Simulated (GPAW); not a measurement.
# Collinear magnetic orders of Mn2Ga2S5 with GPAW, part 2 of 2

Aim: find out whether Mn2Ga2S5 carries moments, and which collinear order costs least.

GPAW 26.7.0; PBE with U = 4 eV on Mn d; plane waves with GPAW's PAW setups, scalar-relativistic.

So far. Step 2 (Start 1: ferro ++): After 14 cycles the largest moment stands at 4.46 μB.

## (3) Order 2, typed as antiferro +-

An opposed order shows whether the pairs that it reverses prefer unlike signs.

order2.py

```python
import json
import numpy as np
from ase import Atoms
from ase.parallel import paropen, parprint
from gpaw import GPAW

atoms = Atoms(['Mn', 'Mn', 'Ga', 'Ga', 'S', 'S', 'S', 'S', 'S'],
    cell=[[3.72795449, 0.0, 0.0],
         [-1.86397725, 3.22850329, 0.0],
         [0.0, 0.0, 15.333456]],
    scaled_positions=[[0.33333333, 0.66666667, 0.401899],
         [0.66666667, 0.33333333, 0.598101],
         [0.33333333, 0.66666667, 0.828604],
         [0.66666667, 0.33333333, 0.171396],
         [0.0, 0.0, 0.5],
         [0.33333333, 0.66666667, 0.68311],
         [0.66666667, 0.33333333, 0.31689],
         [0.33333333, 0.66666667, 0.105892],
         [0.66666667, 0.33333333, 0.894108]],
    pbc=True,
    magmoms=[4.5, -4.5, 0.0, 0.0, 0.0, 0.0, 0.0, 0.0, 0.0])
atoms.calc = GPAW(mode={'name': 'pw', 'ecut': 550},
    xc='PBE',
    kpts={'size': (8, 8, 2), 'gamma': True},
    occupations={'name': 'fermi-dirac', 'width': 0.02},
    convergence={'density': 1e-05, 'energy': 1e-05},
    maxiter=200,
    setups={'Mn': ':d,4.0'},
    symmetry={'tolerance': 1e-4},
    txt='order2.txt')
e = atoms.get_potential_energy(force_consistent=True)
res = {'free_energy': e, 'energy_sigma0': atoms.get_potential_energy(), 'fermi_energy': atoms.calc.get_fermi_level()}
res['moments'] = atoms.get_magnetic_moments().tolist()
res['total'] = atoms.get_magnetic_moment()
parprint('site moments (muB):', np.round(res['moments'], 3))
parprint(f"total moment: {res['total']:.3f} muB")
parprint(f'free energy: {e:.6f} eV')
atoms.calc.write('order2.gpw')
with paropen('results.json', 'w') as f:
    json.dump(res, f)
```

Launch:

```bash
OMP_NUM_THREADS=1 mpirun -n 4 gpaw python order2.py > order2.log
```

The program printed:

```text
site moments (muB): [ 4.427 -4.427 -0.014  0.014  0.    -0.031  0.031  0.012 -0.012]
total moment: -0.000 muB
free energy: -50.052628 eV

--- order2.txt ---
Input parameters:
  mode=PW(ecut=550),
  convergence={'density': 1e-05, 'energy': 1e-05},
  kpts=MonkhorstPack(size=(8, 8, 2), gamma=True),
  maxiter=200,
  occupations=Occupations(name='fermi-dirac', width=0.02),
  setups={'Mn': ':d,4.0'},
  symmetry=Symmetry(tolerance=0.0001),
  xc=XC(name='PBE')

Diagonalizing LCAO Hamiltonian
Converting LCAO to pw mode

            S
        Ga

        S

            Mn

       SMn

            S

            Ga
        S

Atoms  # Å, Bohr magnetons
|   | symbol |         x |        y |         z |    initial magnetic moments |
|---|--------|-----------|----------|-----------|-----------------------------|
| 0 |     Mn | -0.000000 | 2.152336 |  6.162501 | ( 0.0000,  0.0000,  4.5000) |
| 1 |     Mn |  1.863977 | 1.076168 |  9.170955 | ( 0.0000,  0.0000, -4.5000) |
| 2 |     Ga | -0.000000 | 2.152336 | 12.705363 | ( 0.0000,  0.0000,  0.0000) |
| 3 |     Ga |  1.863977 | 1.076168 |  2.628093 | ( 0.0000,  0.0000,  0.0000) |
| 4 |      S |  0.000000 | 0.000000 |  7.666728 | ( 0.0000,  0.0000,  0.0000) |
| 5 |      S | -0.000000 | 2.152336 | 10.474437 | ( 0.0000,  0.0000,  0.0000) |
| 6 |      S |  1.863977 | 1.076168 |  4.859019 | ( 0.0000,  0.0000,  0.0000) |
| 7 |      S | -0.000000 | 2.152336 |  1.623690 | ( 0.0000,  0.0000,  0.0000) |
| 8 |      S |  1.863977 | 1.076168 | 13.709766 | ( 0.0000,  0.0000,  0.0000) |

Unit cell  # Å
| periodic |         x |        y |         z |   lengths |     angles |
|----------|-----------|----------|-----------|-----------|------------|
|      yes |  3.727954 | 0.000000 |  0.000000 |  3.727954 |  90.000000 |
|      yes | -1.863977 | 3.228503 |  0.000000 |  3.727954 |  90.000000 |
|      yes |  0.000000 | 0.000000 | 15.333456 | 15.333456 | 120.000000 |

Number of symmetries: 6

BZ-sampling:
  Number of BZ points: 128
  Number of IBZ points: 20

  Monkhorst-Pack size: [8, 8, 2]
  Monkhorst-Pack shift: [0.0625, 0.0625, 0.25]

Plane wave coefficients: 5432
Cutoff: 550.0 eV

Spin-components: 2 (collinear spins)
Bands:           44
Projectors:      47
Spin-degeneracy: 1
Datatype:        complex128

Parallelization:
  kpt:    4
  domain: 1
  band:   1

Density:
  Valence electrons: 66.0
  Components: 2
  Grid points: [21 21 84]
  Charge: 0.0  # |e|

Potential:
  Grid points: [21 21 84]

[... setups left out ...]
Reference energy: -223085.618691  # eV

eigensolver:
  PPCG
  Converge bands: occupied
  niter=2

density mixing:
  MSR1-Mixer
  Pratt-step length: 0.05
  Maximum mixing coefficient: 0.75
  Old densities: 10
  SVD Regularization: 0.005
  Good broyden scale: 1.0
  Trust region scale: 1.0
  Backstep threshold: 4.0
  History deletion threshold: 6.0
  Fourier metric: weight=20.0, sigma=0.015

occupation numbers:
  Fermi-Dirac:
    width: 0.0200  # eV

poisson solver:
  ecut: 4400.0  # eV

xc functional:
  name: PBE with 2 nearest neighbor stencil

convergence criteria:
- Maximum integral of absolute [dens]ity change: 1e-05 electrons / valence electron
- Maximum [total energy] change in last 3 cyles: 1e-05 eV / valence electron
- Maximum integral of absolute [eigenst]ate change: 4e-08 eV^2 / valence electron
maximum number of iterations: 200

SCF iterations
|iter     |      energy | eigst |  dens |  magmom |
|---------|-------------|-------|-------|---------|
|iter:   1|       0s |  -50.981188 | +0.17 |       |  +0.0000|
|iter:   2|       5s |  -50.779191 | -1.20 | -0.97 |  +0.0000|
|iter:   3|      10s |  -50.204533 | -1.05 | -1.02 |  +0.0000|
|iter:   4|      15s |  -50.106638 | -1.55 | -1.37 |  -0.0000|
|iter:   5|      21s |  -50.124830 | -1.47 | -1.66 |  +0.0000|
|iter:   6|      26s |  -50.051980 | -1.85 | -1.90 |  +0.0000|
|iter:   7|      32s |  -50.052614 | -3.21 | -2.20 |  +0.0000|
|iter:   8|      37s |  -50.052578c| -4.29 | -2.88 |  +0.0000|
|iter:   9|      42s |  -50.052623c| -5.13 | -3.20 |  +0.0000|
|iter:  10|      47s |  -50.052627c| -5.95 | -3.64 |  +0.0000|
|iter:  11|      52s |  -50.052628c| -6.54 | -4.09 |  -0.0000|
|iter:  12|      57s |  -50.052628c| -7.30 | -4.50 |  -0.0000|
|iter:  13|      61s |  -50.052628c| -7.67c| -4.90 |  -0.0000|
|iter:  14|      63s |  -50.052628c| -7.97c| -5.43c|  -0.0000|

Converged in 14 steps
Energy contributions relative to reference atoms: (reference = -223085.618691)

Energy contributions:
  Kinetic:          96.464173
  Coulomb:         -84.131255
  Zero:              0.586876
  External:          0.000000
  Xc:              -62.972423
  Entropy:          -0.000000
  Spinorbit:         0.000000
  ----------------------------
  Free energy:     -50.052628
  Extrapolated:    -50.052628

dipole moment: (-5.972443, -10.344574, -0.000218)  # |e|*Ang

Total magnetic moment: (0.000000, 0.000000, -0.000000)

Local magnetic moments
|        x |        y |         z |
|----------|----------|-----------|
| 0.000000 | 0.000000 |  4.427154 |  # Mn   0
| 0.000000 | 0.000000 | -4.427154 |  # Mn   1
| 0.000000 | 0.000000 | -0.013748 |  # Ga   2
| 0.000000 | 0.000000 |  0.013748 |  # Ga   3
| 0.000000 | 0.000000 |  0.000000 |  # S    4
| 0.000000 | 0.000000 | -0.031192 |  # S    5
| 0.000000 | 0.000000 |  0.031192 |  # S    6
| 0.000000 | 0.000000 |  0.011959 |  # S    7
| 0.000000 | 0.000000 | -0.011959 |  # S    8

Fermi level: 5.328
Eigenvalues  # (at kpt = [0.000, 0.000, 0.000])
| band index |      eig [eV] | occ [0-1] |      eig [eV] | occ [0-1] |
|------------|---------------|-----------|---------------|-----------|
|          0 |       -75.657 |     1.000 |       -75.657 |     1.000 |
|        ... |               |           |               |           |
|         25 |         2.536 |     1.000 |         2.536 |     1.000 |
|         26 |         3.420 |     1.000 |         3.420 |     1.000 |
|         27 |         3.420 |     1.000 |         3.420 |     1.000 |
|         28 |         3.718 |     1.000 |         3.718 |     1.000 |
|         29 |         4.305 |     1.000 |         4.305 |     1.000 |
|         30 |         4.305 |     1.000 |         4.305 |     1.000 |
|         31 |         5.074 |     1.000 |         5.074 |     1.000 |
|         32 |         5.074 |     1.000 |         5.074 |     1.000 |
|         33 |         5.552 |     0.000 |         5.552 |     0.000 |
|         34 |         6.060 |     0.000 |         6.060 |     0.000 |
|         35 |         8.458 |     0.000 |         8.458 |     0.000 |
|         36 |         8.645 |     0.000 |         8.645 |     0.000 |
|         37 |         8.646 |     0.000 |         8.646 |     0.000 |
|         38 |         8.821 |     0.000 |         8.821 |     0.000 |
|         39 |         9.012 |     0.000 |         9.012 |     0.000 |
|         40 |         9.014 |     0.000 |         9.014 |     0.000 |
|        ... |               |           |               |           |
|         43 |         9.889 |     0.000 |         9.889 |     0.000 |

Gap: 0.478 eV
Transition (v -> c):
  (s=0, k=1, n=32, [0.00, 0.00, 0.50]) -> (s=0, k=0, n=33, [0.00, 0.00, 0.00])
Direct/indirect transitions are different
Direct gap: 0.478 eV
Transition at: (s=0, k=0, n=32, [0.00, 0.00, 0.00])
```

Wall time 74 s (4 MPI ranks of Arm Neoverse V1, shared host); peak memory 1.1 GiB.

Spin moment in the augmentation sphere by atom:

```
atom  spin moment in the augmentation sphere (μB)
 Mn1                                         4.43
 Mn2                                        -4.43
 Ga3                                        -0.01
 Ga4                                         0.01
  S5                                         0.00
  S6                                        -0.03
  S7                                         0.03
  S8                                         0.01
  S9                                        -0.01
```

Numbers from this step:

```yaml
magnetization: 0 μB
final_state: antiferromagnetic
```

It lies 23.8 meV a seeded atom under the first start, and its largest moment is 4.43 μB against 4.46 μB.

## (4) Order 3, typed as no spin polarisation

This run holds no moments, which gives a state to set the others against.

nospin.py is the script of step 3 with these lines changed:

```diff
@@ -19,4 +19,3 @@
          [0.66666667, 0.33333333, 0.894108]],
-    pbc=True,
-    magmoms=[4.5, -4.5, 0.0, 0.0, 0.0, 0.0, 0.0, 0.0, 0.0])
+    pbc=True)
 atoms.calc = GPAW(mode={'name': 'pw', 'ecut': 550},
@@ -29,11 +28,7 @@
     symmetry={'tolerance': 1e-4},
-    txt='order2.txt')
+    txt='nospin.txt')
 e = atoms.get_potential_energy(force_consistent=True)
 res = {'free_energy': e, 'energy_sigma0': atoms.get_potential_energy(), 'fermi_energy': atoms.calc.get_fermi_level()}
-res['moments'] = atoms.get_magnetic_moments().tolist()
-res['total'] = atoms.get_magnetic_moment()
-parprint('site moments (muB):', np.round(res['moments'], 3))
-parprint(f"total moment: {res['total']:.3f} muB")
 parprint(f'free energy: {e:.6f} eV')
-atoms.calc.write('order2.gpw')
+atoms.calc.write('nospin.gpw')
 with paropen('results.json', 'w') as f:
```

Launch:

```bash
OMP_NUM_THREADS=1 mpirun -n 4 gpaw python nospin.py > nospin.log
```

The program printed:

```text
free energy: -40.672219 eV

--- nospin.txt ---
Input parameters:
  mode=PW(ecut=550),
  convergence={'density': 1e-05, 'energy': 1e-05},
  kpts=MonkhorstPack(size=(8, 8, 2), gamma=True),
  maxiter=200,
  occupations=Occupations(name='fermi-dirac', width=0.02),
  setups={'Mn': ':d,4.0'},
  symmetry=Symmetry(tolerance=0.0001),
  xc=XC(name='PBE')

Diagonalizing LCAO Hamiltonian
Converting LCAO to pw mode

            S
[...]
|        ... |               |           |
|         26 |         4.072 |     2.000 |
|         27 |         4.146 |     2.000 |
|         28 |         4.146 |     2.000 |
|         29 |         4.291 |     2.000 |
[...]
|         39 |         8.350 |     0.000 |
|         40 |         8.754 |     0.000 |
|         41 |         9.373 |     0.000 |
|        ... |               |           |
|         43 |         9.672 |     0.000 |

No gap
No difference between direct/indirect transitions

[key lines of the parts left out:]
Free energy:     -40.672219
Converged in 25 steps
dipole moment: (-5.972572, -10.344797, -0.000218)  # |e|*Ang
Fermi level: 4.705
```

It took 63 s on 4 MPI ranks; peak memory 1 GiB.

This step gave:

```yaml
final_state: non-magnetic (no spin polarisation)
```

It lies 4666 meV a seeded atom over the first start.

## (5) Energies of the orders

These are free energies at a smearing of 0.02 eV, so its entropy term is in the differences. They are divided by the number of seeded atoms, so that cells of unlike size compare.

Orders:

```
               start        final state  typed order kept  energy over the lowest (meV a seeded atom)  largest site moment (μB)  net moment (μB a primitive cell)  mesh matched  CPU time (s)
            ferro ++      ferromagnetic               yes                                       23.83                     4.465                             9.998           yes           313
        antiferro +-  antiferromagnetic               yes                                           0                     4.427                                 0           yes         294.4
no spin polarisation       non-magnetic                 -                                        4690                         0                                 0           yes         252.7
```

## (6) What came out

- lowest state found: antiferromagnetic (typed antiferro +-)
- largest site moment: 4.43 μB
- next state: ferromagnetic, 23.8 meV a seeded atom higher
- run without spin seeds, over the lowest: 4690 meV a seeded atom

The lowest state found is antiferromagnetic, reached from the start antiferro +-, with moments up to 4.43 μB. The next state costs 24 meV a seeded atom. Under a U a spinless open shell is left with part-filled orbitals, which the U penalises, so its energy is no clean measure of what the moments gain. Only 3 starts are shown; other collinear patterns, canted and longer-period orders are not.

[Logs and program files are shortened in this print: banners, set-up blocks, solver, clock and traceback lines can be left out without a mark of their own.]

[Logs are printed without paths, hosts, clocks, repeated set-up lines and the standing remarks that a program may print on its own settings, such as how far it seeks lower states.]

[Hosts, paths, dates, database ids (printed as entryN), source tags and the programs' standing remarks are cut or masked in the printed files.]

[Where a cell is said to come from a database of computed structures, the database is the Materials Project.]
